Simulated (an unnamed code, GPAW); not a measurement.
# Optical response of a layer of ZrBr (model structure), part 2 of 2

Aim: how much light one layer of ZrBr (model structure) absorbs, and at which energies. The cell was made here by substitution or stacking, whether or not such a phase is known. The cell is first relaxed with the unnamed code.

GPAW 26.7.0; DFT, LDA, plane-wave PAW (GPAW data sets), scalar-relativistic, RPA, optical limit.

So far: Starting point; Relaxation.

## 3. Ground state

First the ground state: is it a metal or has it a gap?

This step: DFT, LDA, plane-wave PAW (GPAW data sets), scalar-relativistic, ground state (GPAW 26.7.0).

The cell differs from the one that the last finished run ended in (c 38.384 → 22.889 Å).

Contents of gs.py:

```python
from ase import Atoms
from ase.dft.bandgap import bandgap
from gpaw import GPAW, PW, FermiDirac

atoms = Atoms(['Zr', 'Zr', 'Br', 'Br'],
              cell=[[3.443270705410, 0.000000000000, 0.000000000000],
                    [1.721635352705, 2.981959902992, 0.000000000000],
                    [0.000000000000, 0.000000000000, 22.888944000000]],
              scaled_positions=[[0.333333333333, 0.333333333333, 0.550743178300],
                                [0.666666666667, 0.666666666667, 0.449256821700],
                                [0.000000000000, 1.000000000000, 0.368143810500],
                                [1.000000000000, 0.000000000000, 0.631856189500]],
              pbc=[True, True, False])
atoms.calc = GPAW(mode=PW(400), xc='LDA', kpts={'size': (8, 8, 1), 'gamma': True},
                  occupations=FermiDirac(0.05), maxiter=150, txt='gs.txt')
print('energy (eV)', atoms.get_potential_energy())
print('Fermi level (eV)', atoms.calc.get_fermi_level())
print('valence electrons', atoms.calc.get_number_of_electrons())
print('gap (eV)', bandgap(atoms.calc, output=None)[0])
print('direct gap (eV)', bandgap(atoms.calc, direct=True, output=None)[0])
atoms.calc.write('gs.gpw')
```

Run with:

```
$ OMP_NUM_THREADS=1 python gs.py
```

Numbers of over 12 decimals in the logs are rounded to 6 here.

The log of the run:

```text
__  _  _
 | _ |_)|_||  |
 |__||  | ||/\| - 26.7.0

Versions:
  Python: 3.12.14
  ASE:    3.29.0
  Numpy:  2.5.5
  Scipy:  1.18.1
  Libxc:  7.0.0

Input parameters:
  mode=PW(ecut=400.0),
  kpts=MonkhorstPack(size=(8, 8, 1), gamma=True),
  maxiter=150,
  occupations=Occupations(name='fermi-dirac', width=0.05, fixmagmom=False),
  xc=XC(name='LDA')

Diagonalizing LCAO Hamiltonian
Converting LCAO to pw mode

           Br

        Zr

            Zr

         Br

Atoms  # Å, Bohr magnetons
|   | symbol |        x |        y |         z |    initial magnetic moments |
| 0 |     Zr | 1.721635 | 0.993987 | 12.605930 | ( 0.0000,  0.0000,  0.0000) |
| 1 |     Zr | 3.443271 | 1.987973 | 10.283014 | ( 0.0000,  0.0000,  0.0000) |
| 2 |     Br | 1.721635 | 2.981960 |  8.426423 | ( 0.0000,  0.0000,  0.0000) |
| 3 |     Br | 3.443271 | 0.000000 | 14.462521 | ( 0.0000,  0.0000,  0.0000) |

Unit cell  # Å
| periodic |        x |        y |         z |   lengths |    angles |
|      yes | 3.443271 | 0.000000 |  0.000000 |  3.443271 | 90.000000 |
|      yes | 1.721635 | 2.981960 |  0.000000 |  3.443271 | 90.000000 |
|       no | 0.000000 | 0.000000 | 22.888944 | 22.888944 | 60.000000 |

Number of symmetries: 12
Symmetry operations  # r_c * U_cc + t_c -> r_c
|    | kind |            matrix            |
|  0 |  C2  |  1, 0, 0,  1,-1, 0,  0, 0,-1 |
|  1 |  E   |  1, 0, 0,  0, 1, 0,  0, 0, 1 |
|  2 |  S6  |  1,-1, 0,  1, 0, 0,  0, 0,-1 |
|  3 |  σ   |  1,-1, 0,  0,-1, 0,  0, 0, 1 |
|  4 |  σ   |  0, 1, 0,  1, 0, 0,  0, 0, 1 |
|  5 |  S6  |  0, 1, 0, -1, 1, 0,  0, 0,-1 |
|  6 |  C3  |  0,-1, 0,  1,-1, 0,  0, 0, 1 |
|  7 |  C2  |  0,-1, 0, -1, 0, 0,  0, 0,-1 |
|  8 |  C2  | -1, 1, 0,  0, 1, 0,  0, 0,-1 |
|  9 |  C3  | -1, 1, 0, -1, 0, 0,  0, 0, 1 |
| 10 |  i   | -1, 0, 0,  0,-1, 0,  0, 0,-1 |
| 11 |  σ   | -1, 0, 0, -1, 1, 0,  0, 0, 1 |

BZ-sampling:
  Number of BZ points: 64
  Number of IBZ points: 10

  Monkhorst-Pack size: [8, 8, 1]
  Monkhorst-Pack shift: [0.0625, 0.0625, 0.0]

K-points  # in reciprocal-cell coordinates
|   |                                coordinates |     weight |
| 0 | (  0.00000000,   0.00000000,   0.00000000) | 0.01562500 |
| 1 | (  0.12500000,   0.12500000,   0.00000000) | 0.09375000 |
| 2 | (  0.25000000,   0.12500000,   0.00000000) | 0.09375000 |
| 3 | (  0.25000000,   0.25000000,   0.00000000) | 0.09375000 |
| 4 | (  0.37500000,  -0.25000000,   0.00000000) | 0.09375000 |
| 5 | (  0.37500000,   0.25000000,   0.00000000) | 0.18750000 |
| 6 | (  0.37500000,   0.37500000,   0.00000000) | 0.09375000 |
| 7 | (  0.50000000,   0.25000000,   0.00000000) | 0.09375000 |
| 8 | (  0.50000000,   0.37500000,   0.00000000) | 0.18750000 |
| 9 | (  0.50000000,   0.50000000,   0.00000000) | 0.04687500 |

Plane wave coefficients: 4335
Cutoff: 400.0 eV

Spin-components: 1 (collinear spins)
Bands:           27
Projectors:      22
Spin-degeneracy: 2
Datatype:        complex128

Parallelization:
  kpt:    1
  domain: 1
  band:   1

Density:
  Valence electrons: 38.0
  Components: 1
  Grid points: [ 16  16 108]
  Charge: 0.0  # |e|

Potential:
  Grid points: [ 16  16 108]

species:
  Zr:
    name:    Zirconium
    id:
    Z:       40.0
    valence: 12
    core:    28
    charge:  0.0  # [|e|]
    compensation charges:
      type: gauss
      rc: 0.40  # [Å]
      lmax: 2
    cutoffs:
      filter: 2.39  # [Å]
      core: 1.59  # [Å]
    projectors
    | kind |    occ | energy [eV] | rcut [Å] |
    |   4s |  2.000 |     -54.491 |    1.323 |
    |   5s |  2.000 |      -4.587 |    1.323 |
    |   4p |  6.000 |     -32.510 |    1.334 |
    |   5p |  0.000 |      -1.548 |    1.334 |
    |   4d |  2.000 |      -3.736 |    1.244 |
    |    d |        |      23.475 |    1.244 |

    Using partial waves for Zr as LCAO basis

  Br:
    name:    Bromine
    id:
    Z:       35.0
    valence: 7
    core:    28
    charge:  0.0  # [|e|]
    compensation charges:
      type: gauss
      rc: 0.35  # [Å]
      lmax: 2
    cutoffs:
      filter: 1.98  # [Å]
      core: 2.38  # [Å]
    projectors
    | kind |    occ | energy [eV] | rcut [Å] |
    |   4s |  2.000 |     -20.306 |    1.111 |
    |   4p |  5.000 |      -8.003 |    1.111 |
    |    s |        |       6.906 |    1.111 |
    |    p |        |      19.208 |    1.111 |
    |    d |        |       0.000 |    1.111 |

    Using partial waves for Br as LCAO basis

Reference energy: -337198.214168  # eV

eigensolver:
  PPCG
  Converge bands: occupied
  niter=2

density mixing:
  MSR1-Mixer
  Pratt-step length: 0.05
  Maximum mixing coefficient: 0.75
  Old densities: 10
  SVD Regularization: 0.005
  Good broyden scale: 1.0
  Trust region scale: 1.0
  Backstep threshold: 4.0
  History deletion threshold: 6.0
  Fourier metric: weight=20.0, sigma=0.015

occupation numbers:
  Fermi-Dirac:
    width: 0.0500  # eV

poisson solver:
  ecut: 3200.0  # eV

xc functional:
  name: None

convergence criteria:
- Maximum [total energy] change in last 3 cyles: 0.0005 eV / valence electron
- Maximum integral of absolute [dens]ity change: 0.0001 electrons / valence electron
- Maximum integral of absolute [eigenst]ate change: 4e-08 eV^2 / valence electron
maximum number of iterations: 150

SCF iterations
|iter     |      energy | eigst |  dens |
|iter:   1||  -26.346645 | -0.16 |       |
|iter:   2||  -25.593810 | -1.36 | -1.16 |
|iter:   3||  -24.766842 | -1.23 | -1.25 |
|iter:   4||  -24.681426 | -1.81 | -1.57 |
|iter:   5||  -24.679955 | -3.09 | -1.99 |
|iter:   6||  -24.679727c| -3.84 | -2.41 |
|iter:   7||  -24.679719c| -4.93 | -3.10 |
|iter:   8||  -24.679717c| -5.94 | -3.73 |
|iter:   9||  -24.679717c| -6.81 | -4.28c|
|iter:  10||  -24.679717c| -7.56c| -4.96c|

Converged in 10 steps
Energy contributions relative to reference atoms: (reference = -337198.214168)

Energy contributions:
  Kinetic:          24.732989
  Coulomb:         -24.946274
  Zero:              0.392226
  External:          0.000000
  Xc:              -24.855914
  Entropy:          -0.005487
  Spinorbit:         0.000000
  ----------------------------
  Free energy:     -24.682460
  Extrapolated:    -24.679717

dipole moment: (-40.997271, -23.669785, -0.000030)  # |e|*Ang

Fermi level: 0.863
Eigenvalues  # (at kpt = [0.000, 0.000, 0.000])
| band index |      eig [eV] | occ [0-2] |
|          0 |       -48.419 |     2.000 |
|        ... |               |           |
|         10 |        -5.723 |     2.000 |
|         11 |        -5.322 |     2.000 |
|         12 |        -2.685 |     2.000 |
|         13 |        -2.685 |     2.000 |
|         14 |        -2.566 |     2.000 |
|         15 |        -2.566 |     2.000 |
|         16 |        -1.470 |     2.000 |
|         17 |        -1.000 |     2.000 |
|         18 |         1.091 |     0.021 |
|         19 |         1.091 |     0.021 |
|         20 |         1.528 |     0.000 |
|         21 |         1.779 |     0.000 |
|         22 |         1.779 |     0.000 |
|         23 |         2.620 |     0.000 |
|         24 |         2.620 |     0.000 |
|         25 |         4.207 |     0.000 |
|         26 |         4.207 |     0.000 |

No gap
No difference between direct/indirect transitions
vacuum-level: 4.635  # V

--- standard output ---
energy (eV) -24.679717
Fermi level (eV) 0.863330
valence electrons 38.0
gap (eV) 0.0
direct gap (eV) 0.0
```

Read-outs, printed or worked out from the files:

| Quantity | Value |
| --- | --- |
| energy | -24.68 eV |
| Fermi energy | 0.8633 eV |
| electrons | 38 |

There are states at the Fermi level within the smearing, so the occupations stay smeared and the carriers get a Drude term.

## 4. Bands for the response

At the fixed density, many empty bands are solved on the mesh of the response, since the spectrum sums over them.

This step: DFT, LDA, plane-wave PAW (GPAW data sets), scalar-relativistic, bands at fixed density (GPAW 26.7.0).

Contents of nscf.py:

```python
from ase.dft.bandgap import bandgap
from gpaw import GPAW, FermiDirac

calc = GPAW('gs.gpw').fixed_density(kpts={'size': (30, 30, 1), 'gamma': True}, nbands=68, convergence={'bands': 62},
                                    occupations=FermiDirac(0.05), txt='nscf.txt')
print('gap (eV)', bandgap(calc, output=None)[0])
print('direct gap (eV)', bandgap(calc, direct=True, output=None)[0])
print('top band over the Fermi level (eV)', min(calc.get_eigenvalues(kpt=k)[61] for k in range(len(calc.get_ibz_k_points()))) - calc.get_fermi_level())
calc.write('full.gpw', mode='all')
```

Run with:

```
$ OMP_NUM_THREADS=1 python nscf.py
```

The log of the run:

```text
Diagonalizing LCAO Hamiltonian
Converting LCAO to pw mode
convergence criteria:
- Maximum integral of absolute [eigenst]ate change: 4e-08 eV^2 / valence electron
maximum number of iterations: 150

SCF iterations
|iter     |      energy | eigst |  dens |
|iter:   1||             | +3.16 |       |
|iter:   2||             | +2.03 |       |
|iter:   3||             | +1.10 |       |
|iter:   4||             | +0.13 |       |
|iter:   5||             | -0.59 |       |
|iter:   6||             | -1.19 |       |
|iter:   7||             | -1.75 |       |
|iter:   8||             | -2.34 |       |
|iter:   9||             | -2.94 |       |
|iter:  10||             | -3.50 |       |
|iter:  11||             | -4.04 |       |
|iter:  12||             | -4.51 |       |
|iter:  13||             | -4.95 |       |
|iter:  14||             | -5.36 |       |
|iter:  15||             | -5.75 |       |
|iter:  16||             | -6.14 |       |
|iter:  17||             | -6.48 |       |
|iter:  18||             | -6.70 |       |
|iter:  19||             | -6.92 |       |
|iter:  20||             | -7.16 |       |
|iter:  21||             | -7.38 |       |
|iter:  22||             | -7.59c|       |
SCF steps: 22
  __  _  _
 | _ |_)|_||  |
 |__||  | ||/\| - 26.7.0

Versions:
  Python: 3.12.14
  ASE:    3.29.0
  Numpy:  2.5.5
  Scipy:  1.18.1
  Libxc:  7.0.0

Input parameters:
  mode=PW(ecut=400.0),
  convergence={'bands': 62},
  gpts=array([ 16,  16, 108]),
  kpts=MonkhorstPack(size=(30, 30, 1), gamma=True),
  maxiter=150,
  nbands=68,
  occupations=Occupations(name='fermi-dirac', width=0.05, fixmagmom=False),
  parallel={},
  xc=XC(name='LDA')

--- standard output ---
gap (eV) 0.0
direct gap (eV) 0.0
top band over the Fermi level (eV) 16.147467
```

## 5. Dielectric function, RPA

Transitions between filled and empty bands, summed over the zone, give the optical response, so mesh, band count and broadening shape it.

The induced potential is part of this response.

This step: DFT, LDA, plane-wave PAW (GPAW data sets), scalar-relativistic, RPA, optical limit (GPAW 26.7.0).

Contents of df.py:

```python
from gpaw.response.df import DielectricFunction

df = DielectricFunction('full.gpw', frequencies={'type': 'nonlinear', 'domega0': 0.03, 'omega2': 8},
                        ecut=50,
                        eta=0.2,
                        nbands=62,
                        truncation='2D',
                        rate=0.03,
                        txt='df.txt')
for direction in ['x', 'z']:
    df.get_polarizability(xc='RPA', direction=direction, filename=f'df_{direction}.csv')
```

Run with:

```
$ OMP_NUM_THREADS=1 python df.py
```

The log of the run:

```text
Using integrator: PointIntegrator
NonLinearFrequencyDescriptor(from 0.000 to 69.002 eV, 504 points)
Nonperiodic BCs:  [False False  True]
Using integrator: PointIntegrator
NonLinearFrequencyDescriptor(from 0.000 to 69.002 eV, 504 points)
Nonperiodic BCs:  [False False  True]
Using integrator: PointIntegrator

Calculating chi0 body with:
    Ground state adapter containing:
    Number of spins: 1
    Number of kpoints: 900
    Number of irreducible kpoints: 91
    Number of completely occupied states: 18
    Number of partially occupied states: 21

    Linear response parametrization:
    q_c: [0.0, 0.0, 0.0]
    Number of frequency points: 504
    Planewave cutoff: 50.0
    Number of bands: 62
    Number of planewaves: 153
    Broadening (eta): 0.2

Integrating chi0 body.

Symmetries of q_c:
    Direct symmetries (Uq -> q): 12
    Indirect symmetries (TUq -> q): 0
In total 12 allowed symmetries.

91 groups of equivalent kpoints. 89.888889% reduction.

Integral kind: spectral function

Calculating chi0 optical extensions with:
    Ground state adapter containing:
    Number of spins: 1
    Number of kpoints: 900
    Number of irreducible kpoints: 91
    Number of completely occupied states: 18
    Number of partially occupied states: 21

    Linear response parametrization:
    Number of frequency points: 504
    Planewave cutoff: 50.0
    Number of bands: 62
    Number of planewaves: 153
    Broadening (eta): 0.2
Integrating chi0 head and wings.

Symmetries of q_c:
    Direct symmetries (Uq -> q): 12
    Indirect symmetries (TUq -> q): 0
In total 12 allowed symmetries.

91 groups of equivalent kpoints. 89.888889% reduction.

Integral kind: spectral function wings

Calculating drude chi0 with:
    Number of frequency points:504
    Plasma frequency decay rate: 0.03 eV

    Ground state adapter containing:
    Number of spins: 1
    Number of kpoints: 900
    Number of irreducible kpoints: 91
    Number of completely occupied states: 18
    Number of partially occupied states: 21

Symmetries of q_c:
    Direct symmetries (Uq -> q): 12
    Indirect symmetries (TUq -> q): 0
In total 12 allowed symmetries.

91 groups of equivalent kpoints. 89.888889% reduction.

Integral kind: intraband
Plasma frequency:
[[0.77+0.j 0.  +0.j 0.  +0.j]
 [0.  +0.j 0.77+0.j 0.  -0.j]
 [0.  +0.j 0.  +0.j 0.  +0.j]]
```

Read-outs, printed or worked out from the files:

- strongest absorbance peak: 2.952 eV
- peak absorbance: 15.32 %

Absorbance of the free sheet, E ∥ x against photon energy; read off at these points:

photon energy (eV), absorbance of the free sheet, E ∥ x (%) and a bar from the least value:
```
     0.50        2.0 
     1.00        3.3 ###
     1.50        4.8 ######
     2.00        5.8 ########
     2.50        8.9 ################
     2.94       15.3 ##############################
     3.00       15.2 ##############################
     3.50        9.7 #################
     4.00        9.4 #################
     4.50       14.4 ############################
     5.00       14.6 ############################
     5.17       14.7 #############################
     5.50       13.2 #########################
     6.00       12.3 #######################
     6.28       13.3 #########################
     6.50       12.9 #########################
     7.00       11.7 ######################
     7.50        9.6 #################
     8.00       10.1 ##################
     8.50       10.9 ####################
     9.00       12.1 #######################
     9.50       12.8 ########################
    10.00       12.0 #######################
    10.50       13.1 #########################
    11.00       12.5 ########################
    11.50       11.0 ####################
    12.00       10.5 ###################
    12.50        9.7 #################
    13.00        9.7 #################
    13.50       10.1 ##################
    14.00        9.9 ##################
    14.50        9.7 #################
    15.00        8.5 ###############
    15.50        7.4 ############
    16.00        7.4 ############
```

The Im polarisability per area by photon energy; read off at these points:

| photon energy (eV) | E ∥ x (Å) | E ∥ z (Å) |
| --- | --- | --- |
| 0.50 | 6.55 | 0.00116 |
| 1.00 | 5.31 | 0.00254 |
| 1.50 | 5.30 | 0.00455 |
| 2.00 | 4.80 | 0.00541 |
| 2.50 | 6.17 | 0.00798 |
| 2.90 | 9.76 | 0.0124 |
| 3.00 | 9.45 | 0.0137 |
| 3.50 | 4.82 | 0.0178 |
| 4.00 | 4.08 | 0.0190 |
| 4.50 | 5.93 | 0.0229 |
| 5.00 | 5.42 | 0.0355 |
| 5.50 | 4.38 | 0.0580 |
| 6.00 | 3.69 | 0.0578 |
| 6.50 | 3.60 | 0.0591 |
| 7.00 | 3.00 | 0.0577 |
| 7.50 | 2.24 | 0.0626 |
| 8.00 | 2.21 | 0.0695 |
| 8.50 | 2.28 | 0.0897 |
| 9.00 | 2.42 | 0.133 |
| 9.50 | 2.45 | 0.180 |
| 10.00 | 2.16 | 0.210 |
| 10.50 | 2.26 | 0.244 |
| 11.00 | 2.06 | 0.236 |
| 11.50 | 1.70 | 0.187 |
| 12.00 | 1.55 | 0.204 |
| 12.50 | 1.36 | 0.236 |
| 13.00 | 1.30 | 0.330 |
| 13.50 | 1.31 | 0.368 |
| 14.00 | 1.24 | 0.416 |
| 14.50 | 1.17 | 0.462 |
| 15.00 | 0.978 | 0.578 |
| 15.50 | 0.808 | 0.646 |
| 16.00 | 0.790 | 0.648 |

Table of Re polarisability per area by photon energy:

| photon energy (eV) | E ∥ x (Å) | E ∥ z (Å) |
| --- | --- | --- |
| 0.5 | 6.39 | 0.582 |
| 1.0 | 6.67 | 0.585 |
| 1.5 | 5.89 | 0.587 |
| 2.0 | 5.56 | 0.591 |
| 2.5 | 6.50 | 0.598 |
| 3.0 | 2.09 | 0.604 |
| 3.5 | 0.348 | 0.608 |
| 4.0 | 2.20 | 0.615 |
| 4.5 | 1.53 | 0.630 |
| 5.0 | 0.288 | 0.641 |
| 5.5 | -0.663 | 0.643 |
| 6.0 | -0.242 | 0.642 |
| 6.5 | -0.822 | 0.652 |
| 7.0 | -1.02 | 0.662 |
| 7.5 | -0.714 | 0.682 |
| 8.0 | -0.199 | 0.707 |
| 8.5 | -0.343 | 0.742 |
| 9.0 | -0.181 | 0.773 |
| 9.5 | -0.499 | 0.769 |
| 10.0 | -0.674 | 0.753 |
| 10.5 | -0.709 | 0.749 |
| 11.0 | -1.00 | 0.708 |
| 11.5 | -1.05 | 0.731 |
| 12.0 | -1.03 | 0.795 |
| 12.5 | -0.952 | 0.863 |
| 13.0 | -0.821 | 0.876 |
| 13.5 | -0.826 | 0.863 |
| 14.0 | -0.878 | 0.891 |
| 14.5 | -0.969 | 0.919 |
| 15.0 | -1.05 | 0.944 |
| 15.5 | -0.923 | 0.844 |
| 16.0 | -0.880 | 0.854 |

## 6. What came out

* strongest absorbance peak: 2.95 eV
* peak absorbance: 15.3 %

At this level (LDA, RPA) the ZrBr sheet is metallic or nearly so and absorbs 6.6 % of green light at normal incidence. In the base run the highest peak of the absorbance, the carriers’ rise at the lowest energies apart, is 15.3 % of normally incident light, at 2.95 eV (E ∥ x, up to 16 eV). The carriers' damping of 0.03 eV is typed, not computed; it shapes the response at the lowest energies. The run has no spin polarisation; magnetic order or correlation, untested here, could change the spectrum. The sum runs over mesh points, so small or evenly spaced maxima can still be ripples of the mesh. The curves end at 16 eV, about where the summed bands run out. GPAW gives the polarisability directly, with the Coulomb interaction cut off across the sheet. In this version of GPAW the matrix elements of the optical limit are incomplete, which can lower ε − 1 by up to a tenth where first-row anions or d states rule, and shift it by more in d metals. GPAW's carrier term has the form −ωp²/(ω + i·rate)², which damps like twice the rate and fails at low energy, so the curves leave the lowest energies out.

[Machine, clock and banner lines and Python warnings are left out of the logs.]

[Logs are printed without paths, hosts, clocks, repeated set-up lines and the standing remarks that a program may print on its own settings, such as how far it seeks lower states.]

[Hosts, paths, dates, database ids (printed as entryN), source tags and the programs' standing remarks are cut or masked in the printed files.]
